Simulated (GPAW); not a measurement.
Some values are withheld and marked by numbers in brackets.

```json
{"subject": "Bands by layer and vacuum level of bilayer GeS2", "lattice_ang": [[3.4874, 0.0, 0.0], [0.0, 3.4874, 0.0], [0.0, 0.0, 23.5002]], "atoms": [["S", 0.5, 0.0, 0.6815], ["Ge", 0.5, 0.5, 0.6211], ["S", 0.0, 0.5, 0.5606], ["S", 0.5, 0.0, 0.4394], ["Ge", 0.0, 0.0, 0.3789], ["S", 0.0, 0.5, 0.3185]], "method": "DFT, PBEsol, PAW datasets of GPAW, plane waves, scalar-relativistic", "program": "GPAW 26.7.0", "settings_of_one_run": "cutoff 420 eV, 8×8×1 k-mesh, Fermi-Dirac occupations, smearing width 0.02 eV, gpaw pw, DOS method Gaussian, spectral half width 0.2 eV, supercell matrix ([1, 0, 0], [0, 1, 0], [0, 0, 1]), primitive lattice ([3.48735, 0.0, 0.0], [0.0, 3.48735, 0.0], [0.0, 0.0, 23.500185]) Å, weights of the smooth orbitals' Fourier coefficients, renormalised", "cost": "4 runs, 16 min in all on 4 MPI ranks of Intel Xeon Platinum 8259CL at 2.50GHz (Skylake/Cascade Lake), shared host (the runs of this entry)", "notes": "The affinity uses the Kohn–Sham gap, which is too small, so the true affinity is lower and the true ionisation potential usually higher.", "results": {"ionisation_potential": "5.65 eV", "electron_affinity_kohn_sham": "[1]"}}
```

Fill in the bracketed values.

[1] electron affinity (Kohn–Sham) (GeS2): 4.46 eV. The valence top of bilayer GeS2 lies 5.65 eV below the vacuum and the lowest empty level 4.46 eV.

[Logs are printed without paths, hosts, clocks, repeated set-up lines and the standing remarks that a program may print on its own settings, such as how far it seeks lower states.]

[Hosts, paths, dates, database ids (printed as entryN), source tags and the programs' standing remarks are cut or masked in the printed files.]

[Maps of the electrostatic potential energy from the unnamed code leave out the sawtooth potential of an applied field or a dipole correction, so their vacuum need not be flat; work functions include it.]
